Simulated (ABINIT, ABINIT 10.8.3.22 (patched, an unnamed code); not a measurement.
## Ca2Sn (Fm-3m): bands and cutoff in G0W0 with ABINIT

Wanted: a converged G0W0 gap of Ca2Sn (Fm-3m), or an estimate of the limit.

Main program and level: ABINIT 10.8.3.22 (patched build); PBEsol and many-body steps on it, plane waves.

### Step 1. The structure

The structure is cubic, space group Fm-3m (No. 225). The conventional cell has a = 7.561 Å, b = 7.561 Å, c = 7.561 Å, α = 90.00°, β = 90.00°, γ = 90.00°. Nearest to Ca lie 4 Sn at 3.27 Å. Nearest to Sn lie 8 Ca at 3.27 Å. Farther neighbours are not listed.

The cell and positions are those that the Materials Project relaxed with its own functionals (PBE, PBE+U or r2SCAN), kept fixed.

### Step 2. Empty states on the mesh, 2×2×2 mesh, 210 bands

This step: ABINIT 10.8.3.22 (patched build); DFT, PBEsol, plane waves, norm-conserving pseudopotentials.

The sums over transitions need many empty states on a uniform mesh; this step solves for them.

run.abi

```
acell 3*1.0 Angstrom
rprim 
  0.000000000000 3.780530860000 3.780530860000
  3.780530860000 0.000000000000 3.780530860000
  3.780530860000 3.780530860000 0.000000000000
ntypat 2
znucl 20 50
natom 3
typat 1 1 2
xred 
  0.750000000000 0.750000000000 0.750000000000
  0.250000000000 0.250000000000 0.250000000000
  0.000000000000 0.000000000000 0.000000000000
pp_dirpath "pseudos"
pseudos "Ca.upf, Sn.upf"
ecut 32
ngkpt 2 2 2
nshiftk 1
shiftk 0 0 0
kptopt 1
chksymbreak 0
iscf -2
irdden 1
istwfk *1
nband 210
nbdbuf 18
tolwfr 1e-09
nstep 60
prtvol 0
indata_prefix "in"
outdata_prefix "out"
tmpdata_prefix "tmp"
```

On the command line:

```console
$ abinit run.abi > log
```

Numbers of over 12 decimals in the logs are rounded to 6 here.

The log of the run:

```text
.Version 10.8.3.22 of ABINIT. v10.8.2 released Aug 2026.

 Symmetries : space group Fm -3 m (#225); Bravais cF (face-center cubic)
[... echo of the input left out ...]
== DATASET  1 ==================================================================
-   mpi_nproc: 1, omp_nthreads: -1 (-1 if OMP is not activated)

--- !DatasetInfo
iteration_state: {dtset: 1, }
dimensions: {natom: 3, nkpt: 3, mband: 210, nsppol: 1, nspinor: 1, nspden: 1, mpw: 6346, }
cutoff_energies: {ecut:  32.0, pawecutdg:  -1.0, }
[...]
2.81014    2.81014    2.84240    2.87963    2.87963    2.87963    2.89955    2.89955
   2.94494    2.94612    2.94612    2.94614    2.98960    2.98967    2.98984    3.04630
   3.04712    3.04985
 prteigrs : prtvol=0 or 1, do not print more k-points.

== END DATASET(S) ==============================================================
================================================================================

 -outvars: echo values of variables after computation  --------
            nband         210
             nkpt           3
          spgroup         225
 [... the other variables as echoed above ...]

 Calculation completed.
```

Elapsed: 2.9 min, on 1 MPI rank of Arm Neoverse V1, shared host; peak memory 0.16 GiB.

This step gave:

```yaml
gap: 0.6313 eV
k_of_the_valence_top: 0.5, 0, 0
k_of_the_conduction_bottom: 0.5, 0.5, 0
least_direct_gap: 0.6953 eV
k_points_computed: 3
lowest_point_of_the_top_converged_band_above_the_valence_top: 70.8620 eV
```

On this mesh the gap is 0.631 eV.

The density comes from a self-consistent run that is not shown.

### Step 3. Screening, 2×2×2 mesh, 38 bands, screening to 62.6 eV

The RPA dielectric matrix is built and inverted for each q.

This step: RPA screening on PBEsol, plane waves, norm-conserving pseudopotentials.

Changes to run.abi since step 2:

```diff
@@ -21,10 +21,11 @@
 chksymbreak 0
-iscf -2
-irdden 1
 istwfk *1
-nband 210
-nbdbuf 18
-tolwfr 1e-09
-nstep 60
-prtvol 0
+occopt 1
+irdwfk 1
+optdriver 3
+nband 38
+ecuteps 2.3
+inclvkb 2
+awtr 1
+symchi 1
 indata_prefix "in"
```

On the command line:

```console
$ abinit run.abi > log
```

The log of the run:

```text
.Version 10.8.3.22 of ABINIT. v10.8.2 released Aug 2026.

 Symmetries : space group Fm -3 m (#225); Bravais cF (face-center cubic)
[... echo of the input left out ...]
== DATASET  1 ==================================================================
-   mpi_nproc: 1, omp_nthreads: -1 (-1 if OMP is not activated)

--- !DatasetInfo
iteration_state: {dtset: 1, }
dimensions: {natom: 3, nkpt: 3, mband: 38, nsppol: 1, nspinor: 1, nspden: 1, mpw: 6346, }
cutoff_energies: {ecut:  32.0, pawecutdg:  -1.0, }
electrons: {nelect:   3.40000000E+01, charge:   0.00000000E+00, occopt:   1.00000000E+00, tsmear:   1.00000000E-02, }

 SCREENING: Calculation of the susceptibility and dielectric matrices

 Based on a program developped by R.W. Godby, V. Olevano, G. Onida, and L. Reining.
 Incorporated in ABINIT by V. Olevano, G.-M. Rignanese, and M. Torrent.
.Using double precision arithmetic ; gwpc =  8

[... cell and pseudopotentials left out ...]
--------------------------------------------------------------------------------

 ==== K-mesh for the wavefunctions ====
 Number of points in the irreducible wedge :     3
[... list of points left out ...]
 Together with 48 symmetry operations and time-reversal symmetry
 yields     8 points in the full Brillouin Zone.

 ==== Q-mesh for the screening function ====
 Number of points in the irreducible wedge :     3
[... list of points left out ...]
 Together with 48 symmetry operations and time-reversal symmetry
 yields     8 points in the full Brillouin Zone.

 setmesh: FFT mesh size selected  =    32x   32x   32
          total number of points  =        32768

 vcoul_init : cutoff-mode = AUXILIARY_FUNCTION
 q-points for optical limit:   1
     1)      0.000010    0.000020    0.000030

- screening: taking advantage of time-reversal symmetry
- Maximum band index for partially occupied states nbvw = 17
- Remaining bands to be divided among processors   nbcw = 21
- Number of bands treated by each node ~21

 Number of electrons calculated from density =   34.0000; Expected =   34.0000
 average of density, n =  0.046622
 r_s =    1.7236
 omega_plasma =   20.8282 [eV]

 calculating chi0 at frequencies [eV] :
  1    0.000000E+00    0.000000E+00
  2    0.000000E+00    2.082824E+01

--------------------------------------------------------------------------------
  q-point number  1        q = ( 0.000000, 0.000000, 0.000000) [r.l.u.]
--------------------------------------------------------------------------------
[... chi0 elements left out ...]
 For q-point:  0.000010 0.000020 0.000030
  dielectric constant =  45.6639
  dielectric constant without local fields =  59.7825

  Average fulfillment of the sum rule on Im[epsilon] for q-point    1 :     28.87  [%]
[... wings left out ...]
  q-point number  2        q = ( 0.500000, 0.000000, 0.000000) [r.l.u.]
--------------------------------------------------------------------------------
[... chi0 elements left out ...]
  Average fulfillment of the sum rule on Im[epsilon] for q-point    2 :     39.50  [%]

 [... 1 further q-points ...]
```

It took 7.1 s on 1 MPI rank; peak memory 0.25 GiB.

Numbers from this step:

```
ε∞ with local fields, on this mesh, along the program's q direction : 45.66
the same without local fields                                       : 59.78
plasma frequency                                                    : 20.83 eV
plane waves in the screening matrix                                 : 113
```

Local fields lower ε∞ by 24 %. On a Γ-centred mesh this coarse the value itself is usually too large, while a short band sum pulls it down.

### Step 4. 38 bands, 62.6 eV

The self-energy is evaluated for the states that the input lists, and the levels follow from it, in one-shot runs by the linearised quasiparticle equation.

This step: G0W0 on PBEsol, plane waves, norm-conserving pseudopotentials.

Changes to run.abi since step 3:

```diff
@@ -24,8 +24,19 @@
 irdwfk 1
-optdriver 3
+optdriver 4
 nband 38
+gwcalctyp 0
+ecutsigx 32
+symsigma 1
+nkptgw 3
+kptgw 
+  0.5000000000 0.0000000000 0.0000000000
+  0.5000000000 0.5000000000 0.0000000000
+  0.0000000000 0.0000000000 0.0000000000
+bdgw 
+  16 19
+  16 19
+  15 20
 ecuteps 2.3
-inclvkb 2
-awtr 1
-symchi 1
+irdscr 1
+ppmodel 1
 indata_prefix "in"
```

On the command line:

```console
$ abinit run.abi > log
```

The log of the run:

```text
.Version 10.8.3.22 of ABINIT. v10.8.2 released Aug 2026.

 Symmetries : space group Fm -3 m (#225); Bravais cF (face-center cubic)
[... echo of the input left out ...]
== DATASET  1 ==================================================================
-   mpi_nproc: 1, omp_nthreads: -1 (-1 if OMP is not activated)

--- !DatasetInfo
iteration_state: {dtset: 1, }
dimensions: {natom: 3, nkpt: 3, mband: 38, nsppol: 1, nspinor: 1, nspden: 1, mpw: 6346, }
cutoff_energies: {ecut:  32.0, pawecutdg:  -1.0, }
electrons: {nelect:   3.40000000E+01, charge:   0.00000000E+00, occopt:   1.00000000E+00, tsmear:   1.00000000E-02, }

 SIGMA: Calculation of the GW corrections

 Based on a program developped by R.W. Godby, V. Olevano, G. Onida, and L. Reining.
 Incorporated in ABINIT by V. Olevano, G.-M. Rignanese, and M. Torrent.
.Using double precision arithmetic ; gwpc =  8

[... cell and pseudopotentials left out ...]
--------------------------------------------------------------------------------

 ==== K-mesh for the wavefunctions ====
 Number of points in the irreducible wedge :     3
[... list of points left out ...]
 Together with 48 symmetry operations and time-reversal symmetry
 yields     8 points in the full Brillouin Zone.

 ==== Q-mesh for screening function ====
 Number of points in the irreducible wedge :     3
[... list of points left out ...]
 Together with 48 symmetry operations and time-reversal symmetry
 yields     8 points in the full Brillouin Zone.

 vcoul_init : cutoff-mode = AUXILIARY_FUNCTION
 q-points for optical limit:   1
     1)      0.000010    0.000020    0.000030
 setmesh: FFT mesh size selected  =    54x   54x   54
          total number of points  =       157464

 Number of electrons calculated from density =   34.0000; Expected =   34.0000
 average of density, n =  0.046622
 r_s =    1.7236
 omega_plasma =   20.8282 [eV]

 === KS Band Gaps ===
  >>>> For spin  1
   Minimum direct gap =   0.6951 [eV], located at k-point      :   0.5000  0.5000  0.0000
   Fundamental gap    =   0.6314 [eV], Top of valence bands at :   0.5000  0.0000  0.0000
                                       Bottom of conduction at :   0.5000  0.5000  0.0000
 SIGMA fundamental parameters:
 PLASMON POLE MODEL  1
 number of plane-waves for SigmaX                 6231
 number of plane-waves for SigmaC and W            113
 number of plane-waves for wavefunctions          6231
 number of bands                                    38
 number of independent spin polarizations            1
 number of spinorial components                      1
 number of k-points in IBZ                           3
 number of q-points in IBZ                           3
 number of symmetry operations                      48
 number of k-points in BZ                            8
 number of q-points in BZ                            8
 number of frequencies for dSigma/dE                 9
 frequency step for dSigma/dE [eV]                0.25
 number of omega for Sigma on real axis              0
 max omega for Sigma on real axis  [eV]           0.00
 zcut for avoiding poles [eV]                     0.10

 EPSILON^-1 parameters (SCR file):
 dimension of the eps^-1 matrix on file            113
 dimension of the eps^-1 matrix used               113
 number of plane-waves for wavefunctions          6231
 number of bands                                    38
 number of q-points in IBZ                           3
 number of frequencies                               2
 number of real frequencies                          1
 number of imag frequencies                          1

 matrix elements of self-energy operator (all in [eV])

 Perturbative Calculation

--- !SelfEnergy_ee
iteration_state: {dtset: 1, }
kpoint     : [   0.500,    0.000,    0.000, ]
spin       : 1
KS_gap     :    2.299
QP_gap     :    3.275
Delta_QP_KS:    0.975
data: !SigmaeeData |
     Band     E0 <VxcDFT>   SigX SigC(E0)      Z dSigC/dE  Sig(E)    E-E0       E
       16   3.441 -10.359 -11.638   1.884   0.778  -0.285  -9.889   0.471   3.912
       17   3.441 -10.359 -11.638   1.884   0.778  -0.285  -9.889   0.471   3.912
       18   5.741 -10.260  -4.940  -3.453   0.775  -0.291  -8.814   1.446   7.187
       19   5.741 -10.260  -4.940  -3.453   0.775  -0.291  -8.814   1.446   7.187

--- !SelfEnergy_ee
iteration_state: {dtset: 1, }
kpoint     : [   0.500,    0.500,    0.000, ]
spin       : 1
KS_gap     :    0.695
QP_gap     :    1.286
Delta_QP_KS:    0.591
data: !SigmaeeData |
     Band     E0 <VxcDFT>   SigX SigC(E0)      Z dSigC/dE  Sig(E)    E-E0       E
       16   3.378  -9.815 -11.513   2.035   0.779  -0.284  -9.553   0.262   3.640
       17   3.378  -9.815 -11.513   2.035   0.779  -0.284  -9.553   0.262   3.640
[...]
--- !SelfEnergy_ee
iteration_state: {dtset: 1, }
kpoint     : [   0.000,    0.000,    0.000, ]
spin       : 1
KS_gap     :    1.830
QP_gap     :    2.132
Delta_QP_KS:    0.302
data: !SigmaeeData |
     Band     E0 <VxcDFT>   SigX SigC(E0)      Z dSigC/dE  Sig(E)    E-E0       E
[...]
18   5.065  -8.503  -4.506  -2.946   0.790  -0.266  -7.673   0.831   5.896
       19   5.329 -11.390  -5.593  -3.583   0.770  -0.298  -9.684   1.705   7.035
       20   5.329 -11.390  -5.593  -3.583   0.770  -0.298  -9.684   1.705   7.035

 New Fermi energy :        1.623957E-01 Ha ,    4.419012E+00 eV

 === QP Band Gaps ===
  >>>> For spin  1
   Minimum direct gap =   1.2860 [eV], located at k-point      :   0.5000  0.5000  0.0000
   Fundamental gap    =   1.0136 [eV], Top of valence bands at :   0.5000  0.0000  0.0000
                                       Bottom of conduction at :   0.5000  0.5000  0.0000

== END DATASET(S) ==============================================================
================================================================================

 -outvars: echo values of variables after computation  --------
           etotal      0.0000000000E+00
            nband          38
             nkpt           3
          spgroup         225
 [... the other variables as echoed above ...]

 Calculation completed.
```

Wall time 6.8 s (1 MPI rank); peak memory 0.29 GiB.

This step gave:

```
G0W0 gap on the points computed              : 1.014 eV
starting gap on the mesh                     : 0.6313 eV
k of the valence top                         : 0.5, 0, 0
k of the conduction bottom                   : 0.5, 0.5, 0
Z at the valence top                         : 0.778
Z at the conduction bottom                   : 0.787
least direct G0W0 gap on the computed points : 1.286 eV
```

The gap on the mesh goes from 0.63 eV to 1.01 eV, a correction of +0.38 eV.

### Step 5. Screening, 2×2×2 mesh, 88 bands, screening to 114.3 eV

This step: RPA screening on PBEsol, plane waves, norm-conserving pseudopotentials.

Changes to run.abi since step 4:

```diff
@@ -24,19 +24,8 @@
 irdwfk 1
-optdriver 4
-nband 38
-gwcalctyp 0
-ecutsigx 32
-symsigma 1
-nkptgw 3
-kptgw 
-  0.5000000000 0.0000000000 0.0000000000
-  0.5000000000 0.5000000000 0.0000000000
-  0.0000000000 0.0000000000 0.0000000000
-bdgw 
-  16 19
-  16 19
-  15 20
-ecuteps 2.3
-irdscr 1
-ppmodel 1
+optdriver 3
+nband 88
+ecuteps 4.2
+inclvkb 2
+awtr 1
+symchi 1
 indata_prefix "in"
```

On the command line:

```console
$ abinit run.abi > log
```

The log of the run:

```text
.Version 10.8.3.22 of ABINIT. v10.8.2 released Aug 2026.

 Symmetries : space group Fm -3 m (#225); Bravais cF (face-center cubic)
[... echo of the input left out ...]
== DATASET  1 ==================================================================
-   mpi_nproc: 1, omp_nthreads: -1 (-1 if OMP is not activated)

--- !DatasetInfo
iteration_state: {dtset: 1, }
dimensions: {natom: 3, nkpt: 3, mband: 88, nsppol: 1, nspinor: 1, nspden: 1, mpw: 6346, }
cutoff_energies: {ecut:  32.0, pawecutdg:  -1.0, }
electrons: {nelect:   3.40000000E+01, charge:   0.00000000E+00, occopt:   1.00000000E+00, tsmear:   1.00000000E-02, }

 SCREENING: Calculation of the susceptibility and dielectric matrices

 Based on a program developped by R.W. Godby, V. Olevano, G. Onida, and L. Reining.
 Incorporated in ABINIT by V. Olevano, G.-M. Rignanese, and M. Torrent.
.Using double precision arithmetic ; gwpc =  8

[... cell and pseudopotentials left out ...]
--------------------------------------------------------------------------------

 ==== K-mesh for the wavefunctions ====
 Number of points in the irreducible wedge :     3
[... list of points left out ...]
 Together with 48 symmetry operations and time-reversal symmetry
 yields     8 points in the full Brillouin Zone.

 ==== Q-mesh for the screening function ====
 Number of points in the irreducible wedge :     3
[... list of points left out ...]
 Together with 48 symmetry operations and time-reversal symmetry
 yields     8 points in the full Brillouin Zone.

 setmesh: FFT mesh size selected  =    36x   36x   36
          total number of points  =        46656

 vcoul_init : cutoff-mode = AUXILIARY_FUNCTION
 q-points for optical limit:   1
     1)      0.000010    0.000020    0.000030

- screening: taking advantage of time-reversal symmetry
- Maximum band index for partially occupied states nbvw = 17
- Remaining bands to be divided among processors   nbcw = 71
- Number of bands treated by each node ~71

 Number of electrons calculated from density =   34.0000; Expected =   34.0000
 average of density, n =  0.046622
 r_s =    1.7236
 omega_plasma =   20.8282 [eV]

 calculating chi0 at frequencies [eV] :
  1    0.000000E+00    0.000000E+00
  2    0.000000E+00    2.082824E+01

--------------------------------------------------------------------------------
  q-point number  1        q = ( 0.000000, 0.000000, 0.000000) [r.l.u.]
--------------------------------------------------------------------------------
[... chi0 elements left out ...]
 For q-point:  0.000010 0.000020 0.000030
  dielectric constant =  46.3373
  dielectric constant without local fields =  59.8282

  Average fulfillment of the sum rule on Im[epsilon] for q-point    1 :     53.31  [%]
[... wings left out ...]
  q-point number  2        q = ( 0.500000, 0.000000, 0.000000) [r.l.u.]
--------------------------------------------------------------------------------
[... chi0 elements left out ...]
  Average fulfillment of the sum rule on Im[epsilon] for q-point    2 :     59.83  [%]

 [... 1 further q-points ...]
```

Elapsed: 23 s, on 1 MPI rank; peak memory 0.32 GiB.

Numbers from this step:

| Property | Result |
| --- | --- |
| ε∞ with local fields, on this mesh, along the program's q direction | 46.34 |
| the same without local fields | 59.83 |
| plasma frequency | 20.83 eV |
| plane waves in the screening matrix | 307 |

[end of part 1 of 2]

[Paths, hosts, dates, memory and timing lines, banners, echoed tables and standing remarks are left out of the program output.]

[Logs are printed without paths, hosts, clocks, repeated set-up lines and the standing remarks that a program may print on its own settings, such as how far it seeks lower states.]

[Runs of the session that timed out or met a known fault of the program may be left out.]

[Hosts, paths, dates, database ids (printed as entryN), source tags and the programs' standing remarks are cut or masked in the printed files.]

[G0W0 gaps are taken among the corrected bands and points alone; a level outside them can change the order at an edge.]

[Where the unnamed code stands beside ABINIT at settings called matched, ABINIT's density can come from a denser mesh and the files from another edition; pairs whose starting gaps differed by over 0.03 eV were left out, so agreement reads better than it is.]
